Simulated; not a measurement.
# Monolayer MoSeS: surface electronic structure, part 3 of 3

How far below the vacuum do the levels of monolayer MoSeS lie, and where along the normal do they sit?

DFT, LDA, plane-wave PAW, default files, scalar-relativistic (the session's first sound run).

So far, ionisation potential, upper face (eV): step 3 (relaxing the atoms) 6.15; step 4 (bands by layer) 6.15.

### 6. With PBEsol

This step: DFT, PBEsol, plane-wave PAW, default files, scalar-relativistic.

System of this step: MoSeS. The cell holds 3 atoms: 1 S, 1 Mo and 1 Se. Its edges and angles: a = 3.253 Å, b = 3.253 Å, c = 18.207 Å, α = 90.0°, β = 90.0°, γ = 120.0°. It derives from MoSeS. How the cell was made: sheets cut from a layered crystal; 1 sheet. Regions: L1, 1 atom (1 S); L2, 1 atom (1 Mo); L3, 1 atom (1 Se). Vacuum lies along c.

The run is repeated with PBEsol on the same cell, to see how much the levels hang on the functional.

Input file input.yaml:

```yaml
crystal:
  lattice:
    - [3.2525112015, 3.0e-10, 0.0]
    - [-1.626255601, 2.8167573264, 0.0]
    - [0.0, 0.0, 18.2065315064]
  atoms:
    - { symbol: S, position: [0.3333333333, 0.6666666667, 0.586468387] }
    - { symbol: Mo, position: [0.0, 0.0, 0.504660496] }
    - { symbol: Se, position: [0.3333333333, 0.6666666667, 0.41358132] }
kpoints:
  mp_grid: { grid: [12, 12, 1] }
scf:
  occupations: { method: fermi_dirac, width: 0.02 }
  n_extra_bands: 8
hamiltonian:
  xc: pbesol
  pseudopotentials: { kind: paw }
output:
  forces: true
  write_potential: true
  volumetric_format: []
  eigenstates:
    kpoints:
      - [0.33333333, 0.33333333, 0.0]
      - [0.31666667, 0.31666667, 0.0]
      - [0.3, 0.3, 0.0]
      - [0.28333333, 0.28333333, 0.0]
      - [0.26666667, 0.26666667, 0.0]
      - [0.25, 0.25, 0.0]
      # [... 40 more points ...]
      - [0.36666667, 0.26666667, 0.0]
      - [0.35, 0.3, 0.0]
    e_range: [-8.0, 6.0]
    unfold:
      supercell_matrix: [[1, 0, 0], [0, 1, 0], [0, 0, 1]]
      layers:
        axis: 3
        edges: [0.192239, 0.435133, 0.458325, 0.541675, 0.564867, 0.807761]
efield:
  axis: 3
  dipole_correction: true
```

Run with:

```bash
dft run input.yaml --threads 2 --pin off --max-ram 4096MiB --backend cpu --events-out ev --progress --plain --runs-dir out
```

Elapsed: 11 s, on 2 threads of Arm Neoverse V2, shared host; peak memory 0.44 GiB.

This step gave:

| Item | Value |
| --- | --- |
| free energy | -11209.0160 eV |
| Fermi energy | 0.7992 eV |
| symmetry operations | 6 |
| gap on the k-mesh | 1.299 eV |
| ionisation potential, upper face | 5.954 eV |
| upper vacuum level less the lowest empty level (Kohn–Sham affinity) | 4.656 eV |
| ionisation potential, lower face | 5.238 eV |

A(k,E), total over k along the path and E. Zero: valence-band maximum.

Values in eV⁻¹, 12 rows by 16 columns, each cell a mean:
```
0.5 0.2 0.3 1.1 0.9 0.2 0.2 0.2 0.5 0.9 1.2 1.7 1.6 2.1 0.8 0.6
1.6 2.0 1.3 1.2 1.8 3.4 3.7 3.9 2.6 1.5 0.9 0.4 0.6 1.0 1.7 1.6
0.5 1.0 1.7 1.8 1.6 0.5 0.1 0.2 0.8 1.7 1.9 1.9 1.4 1.2 1.1 0.5
0.7 0.1 0.1 0.1 0.1 0.1 0.1 0.1 0.1 0.1 0.0 0.0 0.0 0.0 0.1 0.7
1.0 0.5 0.1 0.1 0.9 1.0 1.0 1.0 1.1 0.3 0.1 0.1 0.1 0.4 0.9 1.0
0.1 0.7 1.6 2.0 1.2 1.1 0.7 1.0 1.0 1.4 1.7 2.0 2.2 1.1 0.2 0.1
1.1 1.0 0.8 1.0 1.0 1.6 2.5 2.0 1.2 1.5 1.6 1.1 1.2 1.8 1.2 1.0
1.1 1.3 1.1 1.1 2.1 2.2 1.9 2.0 2.2 1.3 1.1 1.0 1.0 0.9 2.1 1.1
2.0 1.7 1.8 2.0 1.0 0.3 0.1 0.1 0.8 1.5 1.5 1.0 1.3 1.2 1.1 1.9
1.3 1.4 1.4 1.0 0.6 0.1 0.0 0.0 0.3 1.0 1.0 1.0 1.1 1.1 0.8 1.2
1.1 0.7 0.4 0.1 0.4 0.9 1.1 1.0 0.8 0.2 0.7 0.9 1.1 1.1 1.3 1.1
0.0 0.0 0.0 0.0 0.0 0.0 0.0 0.0 0.0 0.0 0.0 0.0 0.1 0.0 0.0 0.0
```
Columns: k along the path (Å⁻¹) from 0 to 3.05; rows upwards: E (eV) from -7.05 to 4.13.

Peaks of A(k,E) at the labelled points: for each region the eleven nearest the zero at most, each over 6 % of that point's highest, and the highest may be left out; weight and spread sum the levels within three half widths or 0.3 eV, so near peaks share levels. Peaks of the spectral function, the first 40 of 108 rows:

| point | weight on | E (eV) | A (1/eV) | weight near the peak | rms spread of levels (eV) |
| --- | --- | --- | --- | --- | --- |
| K | total | -5.45 | 6.296 | 1 | 0 |
| K | total | -4.75 | 6.339 | 1 | 0 |
| K | total | -4.23 | 6.4 | 1 | 0 |
| K | total | -3.67 | 6.476 | 1 | 0 |
| K | total | -3.01 | 6.419 | 1 | 0 |
| K | total | -2.13 | 6.388 | 1 | 0 |
| K | total | -0.19 | 6.174 | 1 | 0 |
| K | total | 1.31 | 6.255 | 1 | 0 |
| K | total | 2.85 | 6.358 | 1 | 0 |
| K | total | 3.27 | 6.234 | 1 | 0 |
| K | top | -5.45 | 1.513 | 0.24 | 0 |
| K | top | -4.75 | 1.745 | 0.275 | 0 |
| K | top | -4.23 | 1.868 | 0.292 | 0 |
| K | top | -3.67 | 1.591 | 0.244 | 0 |
| K | top | -3.01 | 2.927 | 0.458 | 0 |
| K | top | -2.13 | 1.928 | 0.302 | 0 |
| K | top | -0.19 | 0.469 | 0.076 | 0 |
| K | top | 1.31 | 0.321 | 0.051 | 0 |
| K | top | 2.85 | 1.493 | 0.237 | 0 |
| K | top | 3.27 | 0.608 | 0.095 | 0 |
| K | middle | -5.45 | 1.745 | 0.278 | 0 |
| K | middle | -4.75 | 0.788 | 0.121 | 0 |
| K | middle | -4.23 | 1.565 | 0.244 | 0 |
| K | middle | -3.67 | 2.729 | 0.426 | 0 |
| K | middle | -3.01 | 0.414 | 0.061 | 0 |
| K | middle | -2.13 | 1.95 | 0.306 | 0 |
| K | middle | -0.19 | 4.634 | 0.751 | 0 |
| K | middle | 1.31 | 4.613 | 0.738 | 0 |
| K | middle | 2.85 | 2.939 | 0.459 | 0 |
| K | middle | 3.27 | 4.292 | 0.692 | 0 |
| K | bottom | -5.45 | 1.533 | 0.243 | 0 |
| K | bottom | -4.75 | 2.346 | 0.372 | 0 |
| K | bottom | -4.23 | 1.733 | 0.27 | 0 |
| K | bottom | -3.67 | 1.612 | 0.248 | 0 |
| K | bottom | -3.01 | 2.095 | 0.327 | 0 |
| K | bottom | -2.13 | 1.555 | 0.243 | 0 |
| K | bottom | -0.19 | 0.664 | 0.107 | 0 |
| K | bottom | 1.31 | 0.246 | 0.039 | 0 |
| K | bottom | 2.85 | 1.5 | 0.238 | 0 |
| K | bottom | 3.27 | 0.718 | 0.113 | 0 |

From the valence-band maximum. Planar mean, electrostatic potential against z:

| z (Å) | planar mean, electrostatic potential (eV) |
| --- | --- |
| 0.0 | 5.60 |
| 0.5 | 5.40 |
| 1.0 | 5.24 |
| 1.5 | 5.24 |
| 2.0 | 5.24 |
| 2.5 | 5.24 |
| 3.0 | 5.24 |
| 3.5 | 5.24 |
| 4.0 | 5.24 |
| 4.5 | 5.23 |
| 5.0 | 5.21 |
| 5.5 | 5.11 |
| 6.0 | 4.67 |
| 6.5 | 2.56 |
| 7.0 | -3.27 |
| 7.5 | -4.98 |
| 8.0 | -5.53 |
| 8.5 | -7.76 |
| 9.0 | -16.4 |
| 9.5 | -14.7 |
| 10.0 | -7.20 |
| 10.5 | -7.57 |
| 11.0 | -5.41 |
| 11.5 | 2.18 |
| 12.0 | 5.18 |
| 12.5 | 5.80 |
| 13.0 | 5.92 |
| 13.5 | 5.95 |
| 14.0 | 5.95 |
| 14.5 | 5.95 |
| 15.0 | 5.95 |
| 15.5 | 5.95 |
| 16.0 | 5.95 |
| 16.5 | 5.95 |
| 17.0 | 5.95 |
| 17.5 | 5.87 |
| 18.0 | 5.68 |

Levels are drawn here with a half width of 0.05 eV, so heights of A(k,E) don't compare between steps with other widths.

Side by side:

| quantity | this run | base run | difference |
| --- | --- | --- | --- |
| ionisation potential, upper face (eV) | 5.9544 | 6.1539 | -0.200 |
| upper vacuum level less the lowest empty level (Kohn–Sham affinity) (eV) | 4.6556 | 4.8582 | -0.203 |
| gap on the k-mesh (eV) | 1.2988 | 1.2958 | 0.00305 |

The two runs differ clearly in the upper vacuum level less the lowest empty level (Kohn–Sham affinity): 4.66 eV against 4.86 eV.

### 7. Maps in the surface zone

This step: DFT, LDA, plane-wave PAW, default files, scalar-relativistic.

Analysers record intensity over the zone at fixed energy, so the same weights are taken on a square grid of wave vectors.

input.yaml, the sections that differ from step 6:

```yaml
hamiltonian:
  xc: lda
  pseudopotentials: { kind: paw }
output:
  forces: true
  write_potential: true
  volumetric_format: []
  eigenstates:
    kpoints:
      - [0.2840856, -0.2620429, 0.0]
      - [0.355677, -0.2978386, 0.0]
      - [0.4272685, -0.3336343, 0.0]
      - [0.4988599, -0.36943, 0.0]
      - [-0.4295487, -0.4052258, 0.0]
      - [-0.3579572, -0.4410215, 0.0]
      # [... 113 more points ...]
      - [-0.0715914, 0.0357957, 0.0]
      - [0.0, 0.0, 0.0]
    e_range: [-3.0, 1.5]
    unfold:
      supercell_matrix: [[1, 0, 0], [0, 1, 0], [0, 0, 1]]
      layers:
        axis: 3
        edges: [0.192239, 0.435133, 0.458325, 0.541675, 0.564867, 0.807761]
# crystal, kpoints, scf, efield: as in step 6
```

Wall time 21 s (2 threads); peak memory 0.55 GiB.

Numbers from this step:

| Property | Result |
| --- | --- |
| free energy | -11098.0385 eV |
| Fermi energy | 0.6062 eV |
| gap on the k-mesh | 1.296 eV |
| ionisation potential, upper face | 6.154 eV |
| upper vacuum level less the lowest empty level (Kohn–Sham affinity) | 4.858 eV |
| ionisation potential, lower face | 5.447 eV |

A(k, E = -0.30 eV), top over kx and ky. Zero: valence-band maximum; centre [0, 0, 0]; axes [1, 0, 0], [0, 1, 0].

Ten even steps from '0' (0.039 eV⁻¹) to '9' (0.758 eV⁻¹):
```
000011000000000110000
100012100000001210001
100011111000111110001
000012100000001210000
000011000000000110000
000010000000000010000
000000000000000000000
001000003676300000100
011000019545910000110
121000055212550000121
111000193111391000111
121000055212550000121
011000019545910000110
001000003676300000100
000000000000000000000
000010000000000010000
000011000000000110000
000012100000001210000
100011111000111110001
100012100000001210001
000011000000000110000
```
Columns: kx (Å⁻¹) from -1.38 to 1.38; rows upwards: ky (Å⁻¹) from -1.38 to 1.38.

A(k, E = -0.80 eV), top over kx and ky. Zero: valence-band maximum; centre [0, 0, 0]; axes [1, 0, 0], [0, 1, 0].

Values in eV⁻¹, 12 rows by 16 columns, each cell a mean:
```
0.563 0.453 0.223 0.054 0.050 0.107 0.241 0.393 0.393 0.241 0.107 0.050 0.054 0.223 0.453 0.563
0.468 0.539 0.223 0.041 0.024 0.040 0.108 0.373 0.373 0.108 0.040 0.024 0.041 0.223 0.539 0.468
0.519 0.417 0.239 0.071 0.086 0.176 0.321 0.383 0.383 0.321 0.176 0.086 0.071 0.239 0.417 0.519
0.420 0.415 0.468 0.345 0.366 0.520 0.560 0.496 0.496 0.560 0.520 0.366 0.345 0.468 0.415 0.420
0.192 0.106 0.160 0.427 0.363 0.476 0.207 0.126 0.126 0.207 0.476 0.363 0.427 0.160 0.106 0.192
0.036 0.035 0.109 0.435 0.548 0.276 0.102 0.070 0.070 0.102 0.276 0.548 0.435 0.109 0.035 0.036
0.036 0.035 0.109 0.435 0.548 0.276 0.102 0.070 0.070 0.102 0.276 0.548 0.435 0.109 0.035 0.036
0.192 0.106 0.160 0.427 0.363 0.476 0.207 0.126 0.126 0.207 0.476 0.363 0.427 0.160 0.106 0.192
0.420 0.415 0.468 0.345 0.366 0.520 0.560 0.496 0.496 0.560 0.520 0.366 0.345 0.468 0.415 0.420
0.519 0.417 0.239 0.071 0.086 0.176 0.321 0.383 0.383 0.321 0.176 0.086 0.071 0.239 0.417 0.519
0.468 0.539 0.223 0.041 0.024 0.040 0.108 0.373 0.373 0.108 0.040 0.024 0.041 0.223 0.539 0.468
0.563 0.453 0.223 0.054 0.050 0.107 0.241 0.393 0.393 0.241 0.107 0.050 0.054 0.223 0.453 0.563
```
Columns: kx (Å⁻¹) from -1.38 to 1.38; rows upwards: ky (Å⁻¹) from -1.38 to 1.38.

Levels are drawn here with a half width of 0.15 eV, so heights of A(k,E) don't compare between steps with other widths.

In the map at -0.30 eV the intensity peaks 0.39 Å⁻¹ from the map's centre (the map runs past the first zone), and 7 % of the points pass 30 % of that peak; the grid step of 0.14 Å⁻¹ is coarse against sharp contours.

### 8. Outcome

```
ionisation potential          : 6.15 eV (upper face; lower face 5.45 eV)
electron affinity (Kohn–Sham) : 4.86 eV (slab's lowest empty level against the upper vacuum)
```

**Reading.** The valence top of monolayer MoSeS lies 6.15 eV (upper face; lower face 5.45 eV) below the vacuum and the lowest empty level 4.86 eV below the vacuum of the upper face. The gap on the path is indirect, from Γ to K. The scalar-relativistic gap is 0.32 eV wider than in the crystal as given, the usual direction, since the bands that disperse along the stacking narrow in few sheets; relaxation of the sheet may add to it. At 1486.7 eV the valence spectrum has its highest listed peaks within 13 eV at 0.7 eV (Mo 4d), 1.8 eV (mixed, Se 4p leading), 3.2 eV (mixed, Mo 4d leading), 3.9 eV (mixed, Mo 4d leading) and 12.5 eV (mixed, S 3s leading). The shell named is the one with most of the intensity, cross sections included, not always the one with most states there. In the main run, from 1486.7 eV towards hard X-rays the Se 4s share grows by 20 points, as its cross section falls more slowly with photon energy than those of the shells it gains on. With PBEsol, the ionisation potential moves from 6.15 to 5.95 eV. The structure comes from a computed Materials Project entry, not from a measurement. The in-plane lattice is the parent's, not this functional's own, and band edges are sensitive to such strain. The affinity uses the Kohn–Sham gap, which is too small, so the true affinity is lower and the true ionisation potential usually higher.

[Logs are printed without paths, hosts, clocks, repeated set-up lines and the standing remarks that a program may print on its own settings, such as how far it seeks lower states.]

[Hosts, paths, dates, database ids (printed as entryN), source tags and the programs' standing remarks are cut or masked in the printed files.]

[Maps of the electrostatic potential energy from the program leave out the sawtooth potential of an applied field or a dipole correction, so their vacuum need not be flat; work functions include it.]
